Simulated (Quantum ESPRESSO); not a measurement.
# KNiF3: parallel and opposed starts, part 2 of 3

Wanted: the moments of KNiF3 and the energy of each order that was tried.

Quantum ESPRESSO 7.5; PBE with U = 6 eV on Ni d (ortho-atomic projectors); plane waves with GBRV 1.5 PBE potentials, no spin-orbit coupling.

So far, absolute magnetization (μB): step 2 (run 1 (ferro +)) 2.02.

The database entry behind the starting cell differs from later determinations by our own check (about 0.35 % short), so it need not match the best structure at ambient conditions.

### 3. Run 2, typed as antiferro q=(0,1/2,1/2) +−

This order needs a doubled cell of 10 atoms. The wavevector q is in fractions of the reciprocal vectors of the crystal's primitive cell, as the cells of these inputs are built from it; moments change sign between cells as cos(2π q·R).

The input, pw.in:

```
&CONTROL
  calculation = 'scf'
  prefix = 'pwscf'
  outdir = './tmp'
  pseudo_dir = './pseudo'
  disk_io = 'nowf'
/
&SYSTEM
  ibrav = 0
  celldm(1) = 8
  nat = 10
  ntyp = 4
  ecutwfc = 40
  ecutrho = 280
  nbnd = 62
  occupations = 'smearing'
  smearing = 'fd'
  degauss = 0.00367493
  nspin = 2
  starting_magnetization(1) = 0
  starting_magnetization(2) = 0.1111
  starting_magnetization(3) = -0.1111
  starting_magnetization(4) = 0
/
&ELECTRONS
  conv_thr = 2d-08
  electron_maxstep = 150
  mixing_beta = 0.3
/
ATOMIC_SPECIES
K      39.0983 k_pbe_v1.4.uspp.F.UPF
Ni1    58.6934 ni_pbe_v1.4.uspp.F.UPF
Ni2    58.6934 ni_pbe_v1.4.uspp.F.UPF
F      18.9984 f_pbe_v1.4.uspp.F.UPF
CELL_PARAMETERS alat
   0.9448630623129    0.0000000000000    0.0000000000000
   0.0000000000000    1.8897261246258    0.0000000000000
   0.0000000000000    0.9448630623129    0.9448630623129
ATOMIC_POSITIONS crystal
K       0.0000000000    0.0000000000    0.0000000000
K       0.0000000000    0.5000000000    0.0000000000
Ni1     0.5000000000    0.0000000000    0.5000000000
Ni2     0.5000000000    0.5000000000    0.5000000000
F       0.5000000000    0.2500000000    0.0000000000
F       0.5000000000    0.7500000000    0.0000000000
F       0.0000000000    0.0000000000    0.5000000000
F       0.0000000000    0.5000000000    0.5000000000
F       0.5000000000    0.7500000000    0.5000000000
F       0.5000000000    0.2500000000    0.5000000000
K_POINTS automatic
6 3 6 0 0 0
HUBBARD {ortho-atomic}
U Ni1-3d 6.0000
U Ni2-3d 6.0000
```

Started as:

```sh
$ OMP_NUM_THREADS=1 mpirun -n 4 pw.x -nk 4 -in pw.in > pw.out
```

Log:

```text
[banner, memory and clock lines left out]
Program PWSCF v.7.5 starts

     Message from routine setup:
     using ibrav=0 with symmetry is DISCOURAGED, use correct ibrav instead

     bravais-lattice index     =            0
     lattice parameter (alat)  =       8.0000  a.u.
     unit-cell volume          =     863.7868 (a.u.)^3
     number of atoms/cell      =           10
     number of atomic types    =            4
     number of electrons       =        96.00
     number of Kohn-Sham states=           62
     kinetic-energy cutoff     =      40.0000  Ry
     charge density cutoff     =     280.0000  Ry
     scf convergence threshold =      2.0E-08
     mixing beta               =       0.3000
     number of iterations used =            8  plain     mixing
     Exchange-correlation=  SLA  PW   PBX  PBC
                           (   1   4   3   4   0   0   0)
     Hubbard projectors: ortho-atomic
     Hubbard parameters of DFT+U (Dudarev formulation) in eV:
     U(Ni1-3d) =  6.0000
     U(Ni2-3d) =  6.0000

     Internal variables: lda_plus_u =T, lda_plus_u_kind = 0

     Internal variables: orbital_resolved =F, hub_pot_fix =F, apply_U = F

     celldm(1)=   8.000000  celldm(2)=   0.000000  celldm(3)=   0.000000
     celldm(4)=   0.000000  celldm(5)=   0.000000  celldm(6)=   0.000000

     crystal axes: (cart. coord. in units of alat)
               a(1) = (   0.944863   0.000000   0.000000 )
               a(2) = (   0.000000   1.889726   0.000000 )
               a(3) = (   0.000000   0.944863   0.944863 )

     reciprocal axes: (cart. coord. in units 2 pi/alat)
               b(1) = (  1.058354  0.000000  0.000000 )
               b(2) = (  0.000000  0.529177 -0.529177 )
               b(3) = (  0.000000  0.000000  1.058354 )

     PseudoPot. # 1 for K  read from file:
     k_pbe_v1.4.uspp.F.UPF
     Pseudo is Ultrasoft + core correction, Zval =  9.0

     PseudoPot. # 2 for Ni read from file:
     ni_pbe_v1.4.uspp.F.UPF
     Pseudo is Ultrasoft + core correction, Zval = 18.0

     PseudoPot. # 3 for Ni read from file:
     ni_pbe_v1.4.uspp.F.UPF
     Pseudo is Ultrasoft + core correction, Zval = 18.0

     PseudoPot. # 4 for F  read from file:
     f_pbe_v1.4.uspp.F.UPF
     Pseudo is Ultrasoft, Zval =  7.0

     atomic species   valence    mass     pseudopotential
     K                 9.00    39.09830     K ( 1.00)
     Ni1              18.00    58.69340     Ni( 1.00)
     Ni2              18.00    58.69340     Ni( 1.00)
     F                 7.00    18.99840     F ( 1.00)

     Starting magnetic structure
     atomic species   magnetization
     K               0.000
     Ni1             0.111
     Ni2            -0.111
     F               0.000

     16 Sym. Ops., with inversion, found ( 8 have fractional translation)

   Cartesian axes

     site n.     atom                  positions (alat units)
         1        K      tau(   1) = (   0.0000000   0.0000000   0.0000000  )
         2        K      tau(   2) = (   0.0000000   0.9448631   0.0000000  )
         3        Ni1    tau(   3) = (   0.4724315   0.4724315   0.4724315  )
         4        Ni2    tau(   4) = (   0.4724315   1.4172946   0.4724315  )
         5        F      tau(   5) = (   0.4724315   0.4724315   0.0000000  )
         6        F      tau(   6) = (   0.4724315   1.4172946   0.0000000  )
         7        F      tau(   7) = (   0.0000000   0.4724315   0.4724315  )
         8        F      tau(   8) = (   0.0000000   1.4172946   0.4724315  )
         9        F      tau(   9) = (   0.4724315   1.8897261   0.4724315  )
        10        F      tau(  10) = (   0.4724315   0.9448631   0.4724315  )

     number of k points=    24  Fermi-Dirac smearing, width (Ry)=  0.0037
                       cart. coord. in units 2pi/alat
        k(    1) = (   0.0000000   0.0000000   0.0000000), wk =   0.0092593
        k(    2) = (   0.0000000   0.0000000   0.1763924), wk =   0.0370370
        k(    3) = (   0.0000000   0.0000000   0.3527848), wk =   0.0370370
        k(    4) = (   0.0000000   0.0000000  -0.5291772), wk =   0.0092593
        k(    5) = (   0.0000000   0.1763924  -0.1763924), wk =   0.0370370
        [... 19 further k-points ...]

     Dense  grid:    68361 G-vectors     FFT dimensions: (  45,  90,  60)

     Smooth grid:    29607 G-vectors     FFT dimensions: (  32,  64,  45)

     Check: negative core charge=   -0.000006
     Generating pointlists ...
     new r_m :   0.2756 (alat units)  2.2048 (a.u.) for type    1
     new r_m :   0.1949 (alat units)  1.5590 (a.u.) for type    2
     new r_m :   0.1949 (alat units)  1.5590 (a.u.) for type    3
     new r_m :   0.1949 (alat units)  1.5590 (a.u.) for type    4

     Initial potential from superposition of free atoms

     starting charge      90.9932, renormalised to      96.0000

     STARTING HUBBARD OCCUPATIONS:

     =================== HUBBARD OCCUPATIONS ===================
     ------------------------ ATOM    3 ------------------------
     Tr[ns(  3)] (up, down, total) =   5.00000  3.00000  8.00000
     Atomic magnetic moment for atom   3 =   2.00000
     [... lines left out ...]
     ------------------------ ATOM    4 ------------------------
     Tr[ns(  4)] (up, down, total) =   3.00000  5.00000  8.00000
     Atomic magnetic moment for atom   4 =  -2.00000
     [... lines left out ...]
     Number of occupied Hubbard levels =   16.0000

     Atomic wfc used for Hubbard projectors are orthogonalized

     Starting wfcs are   66 randomized atomic wfcs

     Self-consistent Calculation

     iteration #  1     ecut=    40.00 Ry     beta= 0.30
     Davidson diagonalization with overlap
     ethr =  1.00E-02,  avg # of iterations =  8.7

     =================== HUBBARD OCCUPATIONS ===================
     ------------------------ ATOM    3 ------------------------
     Tr[ns(  3)] (up, down, total) =   4.57410  1.12754  5.70164
     Atomic magnetic moment for atom   3 =   3.44655
     [... lines left out ...]
     ------------------------ ATOM    4 ------------------------
     Tr[ns(  4)] (up, down, total) =   1.13341  4.57405  5.70746
     Atomic magnetic moment for atom   4 =  -3.44065
     [... lines left out ...]
     Number of occupied Hubbard levels =   11.4091

     total energy              =   -1085.30609926 Ry
     estimated scf accuracy    <      22.30878151 Ry

     total magnetization       =     0.01 Bohr mag/cell
     absolute magnetization    =     7.26 Bohr mag/cell

     iteration #  2     ecut=    40.00 Ry     beta= 0.30
     Davidson diagonalization with overlap
     ethr =  1.00E-02,  avg # of iterations =  3.2

     total energy              =   -1090.57336965 Ry
     estimated scf accuracy    <      12.92622577 Ry

     total magnetization       =    -0.01 Bohr mag/cell
     absolute magnetization    =     0.84 Bohr mag/cell

     [... further iterations left out ...]

     iteration # 12     ecut=    40.00 Ry     beta= 0.30
     Davidson diagonalization with overlap
     ethr =  2.30E-10,  avg # of iterations =  4.0

     total energy              =   -1092.75984790 Ry
     estimated scf accuracy    <       0.00000012 Ry

     total magnetization       =     0.00 Bohr mag/cell
     absolute magnetization    =     3.90 Bohr mag/cell

     iteration # 13     ecut=    40.00 Ry     beta= 0.30
     Davidson diagonalization with overlap
     ethr =  1.21E-10,  avg # of iterations =  2.2

     Magnetic moment per site  (integrated on atomic sphere of radius R)
     atom   1 (R=0.276)  charge=  7.6251  magn= -0.0000
     atom   2 (R=0.276)  charge=  7.6251  magn=  0.0000
     atom   3 (R=0.195)  charge= 15.3830  magn=  1.7528
     atom   4 (R=0.195)  charge= 15.3830  magn= -1.7528
     atom   5 (R=0.195)  charge=  6.5324  magn= -0.0000
     atom   6 (R=0.195)  charge=  6.5324  magn= -0.0000
     atom   7 (R=0.195)  charge=  6.5340  magn=  0.0455
     atom   8 (R=0.195)  charge=  6.5340  magn= -0.0455
     atom   9 (R=0.195)  charge=  6.5324  magn= -0.0000
     atom  10 (R=0.195)  charge=  6.5324  magn= -0.0000

     End of self-consistent calculation

     =================== HUBBARD OCCUPATIONS ===================
     ------------------------ ATOM    3 ------------------------
     Tr[ns(  3)] (up, down, total) =   4.98585  3.17988  8.16573
     Atomic magnetic moment for atom   3 =   1.80597
     [... lines left out ...]
     ------------------------ ATOM    4 ------------------------
     Tr[ns(  4)] (up, down, total) =   3.17988  4.98585  8.16573
     Atomic magnetic moment for atom   4 =  -1.80597
     [... lines left out ...]
     Number of occupied Hubbard levels =   16.3315

     [... lines left out ...]
     the Fermi energy is     7.5003 ev

!    total energy              =   -1092.75985364 Ry
     estimated scf accuracy    <          4.7E-09 Ry
     smearing contrib. (-TS)   =       0.00000000 Ry
     internal energy E=F+TS    =   -1092.75985364 Ry

     The total energy is F=E-TS. E is the sum of the following terms:
     one-electron contribution =    -775.07014213 Ry
     hartree contribution      =     434.02691231 Ry
     xc contribution           =    -145.89976004 Ry
     ewald contribution        =    -605.90651864 Ry
     Hubbard energy            =       0.08965487 Ry

     total magnetization       =     0.00 Bohr mag/cell
     absolute magnetization    =     3.90 Bohr mag/cell

     convergence has been achieved in  13 iterations
```

The job ended after 74 s (4 MPI ranks of AMD EPYC 9R14 (Zen 4), shared host; peak memory 0.86 GiB; 4.9 min of CPU time).

Spin moment in the atom's sphere by atom:

| atom | spin moment in the atom's sphere (μB) |
| --- | --- |
| K1 | 0.00 |
| K2 | 0.00 |
| Ni3 | 1.75 |
| Ni4 | -1.75 |
| F5 | 0.00 |
| F6 | 0.00 |
| F7 | 0.05 |
| F8 | -0.05 |
| F9 | 0.00 |
| F10 | 0.00 |

Numbers from this step:

| Property | Result |
| --- | --- |
| smearing term TS | 0 eV |
| magnetization | 0 μB |
| absolute magnetization | 3.899 μB |
| final state | antiferromagnetic |

Spin density in the ac plane at fractional y = 0.000, with atoms of K and Ni and F within 0.2 Å of it.

Ten even steps from '_' (0.0 e/Å³) to '@' (4.8 e/Å³), each cell a mean:
```
____________________________
____________________________
____________________________
____________________________
____________________________
____________________________
____________________________
____________________________
__________::++**--__________
__________==@@@@**..________
____________..::____________
____________________________
____________________________
____________________________
____________________________
____________________________
____________________________
____________________________
____________________________
```
Columns run along a (4.0 Å), rows up along c (5.7 Å). Atoms in or near the plane, at fractional coordinates: K at (0.00, 0.00), Ni at (0.50, 0.50), F at (0.00, 0.50).

Valence density in the ac plane at fractional y = 0.000, with atoms of K and Ni and F within 0.2 Å of it. It is the smooth field of the valence electrons, not physical close to the nuclei.

Values in e/Å³, 19 rows by 14 columns, each cell a mean:
```
 3  3  2  0  0  0  0  0  0  0  0  1  3  3
 3  2  1  0  0  0  0  0  0  0  0  1  2  3
 1  1  0  0  0  0  0  0  0  0  0  0  1  1
 0  0  0  0  0  0  0  0  0  0  0  0  0  0
 0  0  0  0  0  0  0  0  0  0  0  0  0  0
 0  0  0  0  0  0  0  0  0  0  0  0  0  0
 1  0  0  0  0  0  1  1  1  0  0  0  0  1
 4  2  1  0  1  3  8 10  4  1  0  0  1  3
10  5  1  0  1  8 29 33 14  2  0  1  3  9
12  6  1  1  1  9 34 38 17  2  0  1  4 11
 6  3  1  0  1  4 15 18  7  1  0  1  2  5
 1  1  0  0  0  1  2  2  1  0  0  0  1  1
 0  0  0  0  0  0  0  0  0  0  0  0  0  0
 0  0  0  0  0  0  0  0  0  0  0  0  0  0
 0  0  0  0  0  0  0  0  0  0  0  0  0  0
 1  0  0  0  0  0  0  0  0  0  0  0  0  1
 2  2  1  0  0  0  0  0  0  0  0  0  1  2
 3  3  2  0  0  0  0  0  0  0  0  1  3  3
 2  3  2  1  0  0  0  0  0  0  0  1  3  3
```
Columns run along a (4.0 Å), rows up along c (5.7 Å). Atoms in or near the plane, at fractional coordinates: K at (0.00, 0.00), Ni at (0.50, 0.50), F at (0.00, 0.50).

### 4. Run 3, typed as antiferro q=(1/2,1/2,1/2) +−

This order needs a doubled cell of 10 atoms.

The input, pw.in:

```
&CONTROL
  calculation = 'scf'
  prefix = 'pwscf'
  outdir = './tmp'
  pseudo_dir = './pseudo'
  disk_io = 'nowf'
/
&SYSTEM
  ibrav = 0
  celldm(1) = 8
  nat = 10
  ntyp = 4
  ecutwfc = 40
  ecutrho = 280
  nbnd = 62
  occupations = 'smearing'
  smearing = 'fd'
  degauss = 0.00367493
  nspin = 2
  starting_magnetization(1) = 0
  starting_magnetization(2) = 0.1111
  starting_magnetization(3) = -0.1111
  starting_magnetization(4) = 0
/
&ELECTRONS
  conv_thr = 2d-08
  electron_maxstep = 150
  mixing_beta = 0.3
/
ATOMIC_SPECIES
K      39.0983 k_pbe_v1.4.uspp.F.UPF
Ni1    58.6934 ni_pbe_v1.4.uspp.F.UPF
Ni2    58.6934 ni_pbe_v1.4.uspp.F.UPF
F      18.9984 f_pbe_v1.4.uspp.F.UPF
CELL_PARAMETERS alat
   1.8897261246258    0.0000000000000    0.0000000000000
   0.9448630623129    0.9448630623129    0.0000000000000
   0.9448630623129    0.0000000000000    0.9448630623129
ATOMIC_POSITIONS crystal
K       0.0000000000    0.0000000000    0.0000000000
K       0.5000000000    0.0000000000    0.0000000000
Ni1     0.7500000000    0.5000000000    0.5000000000
Ni2     0.2500000000    0.5000000000    0.5000000000
F       0.0000000000    0.5000000000    0.0000000000
F       0.5000000000    0.5000000000    0.0000000000
F       0.5000000000    0.5000000000    0.5000000000
F       0.0000000000    0.5000000000    0.5000000000
F       0.0000000000    0.0000000000    0.5000000000
F       0.5000000000    0.0000000000    0.5000000000
K_POINTS automatic
3 6 6 0 0 0
HUBBARD {ortho-atomic}
U Ni1-3d 6.0000
U Ni2-3d 6.0000
```

Log:

```text
     [... lines left out ...]
Program PWSCF v.7.5 starts
     [... lines left out ...]
     number of atoms/cell      =           10
     [... lines left out ...]
     number of electrons       =        96.00
     number of Kohn-Sham states=           62
     kinetic-energy cutoff     =      40.0000  Ry
     charge density cutoff     =     280.0000  Ry
     scf convergence threshold =      2.0E-08
     [... lines left out ...]
     48 Sym. Ops., with inversion, found (24 have fractional translation)
     [... lines left out ...]
     number of k points=    10  Fermi-Dirac smearing, width (Ry)=  0.0037
     [... lines left out ...]
     iteration # 13     ecut=    40.00 Ry     beta= 0.30
     [... lines left out ...]
     Magnetic moment per site  (integrated on atomic sphere of radius R)
     atom   1 (R=0.276)  charge=  7.6251  magn= -0.0000
     atom   2 (R=0.276)  charge=  7.6251  magn= -0.0000
     atom   3 (R=0.195)  charge= 15.3856  magn=  1.7424
     atom   4 (R=0.195)  charge= 15.3856  magn= -1.7424
     atom   5 (R=0.195)  charge=  6.5326  magn=  0.0000
     atom   6 (R=0.195)  charge=  6.5326  magn=  0.0000
     atom   7 (R=0.195)  charge=  6.5325  magn=  0.0000
     atom   8 (R=0.195)  charge=  6.5325  magn=  0.0000
     atom   9 (R=0.195)  charge=  6.5326  magn=  0.0000
     atom  10 (R=0.195)  charge=  6.5326  magn=  0.0000
     [... lines left out ...]
     Tr[ns(  3)] (up, down, total) =   4.98456  3.18723  8.17179
     [... lines left out ...]
     Tr[ns(  4)] (up, down, total) =   3.18723  4.98456  8.17179
     [... lines left out ...]
     the Fermi energy is     7.3833 ev
!    total energy              =   -1092.76292054 Ry
     estimated scf accuracy    <          2.8E-09 Ry
     smearing contrib. (-TS)   =       0.00000000 Ry
     [... lines left out ...]
     total magnetization       =    -0.00 Bohr mag/cell
     absolute magnetization    =     3.84 Bohr mag/cell
     convergence has been achieved in  13 iterations
```

Wall time 42 s (4 MPI ranks); peak memory 0.8 GiB; 2.7 min of CPU time.

Spin moment in the atom's sphere by atom:

| atom | spin moment in the atom's sphere (μB) |
| --- | --- |
| K1 | 0.00 |
| K2 | 0.00 |
| Ni3 | 1.74 |
| Ni4 | -1.74 |
| F5 | 0.00 |
| F6 | 0.00 |
| F7 | 0.00 |
| F8 | 0.00 |
| F9 | 0.00 |
| F10 | 0.00 |

This step gave:

```
smearing term TS       : 0 eV
magnetization          : 0 μB
absolute magnetization : 3.837 μB
final state            : antiferromagnetic
```

(Continued in part 3 of 3.)

[Logs and program files are shortened in this print: banners, set-up blocks, solver, clock and traceback lines can be left out without a mark of their own.]

[Logs are printed without paths, hosts, clocks, repeated set-up lines and the standing remarks that a program may print on its own settings, such as how far it seeks lower states.]

[Hosts, paths, dates, database ids (printed as entryN), source tags and the programs' standing remarks are cut or masked in the printed files.]

[Where a cell is said to come from a database of computed structures, the database is the Materials Project.]
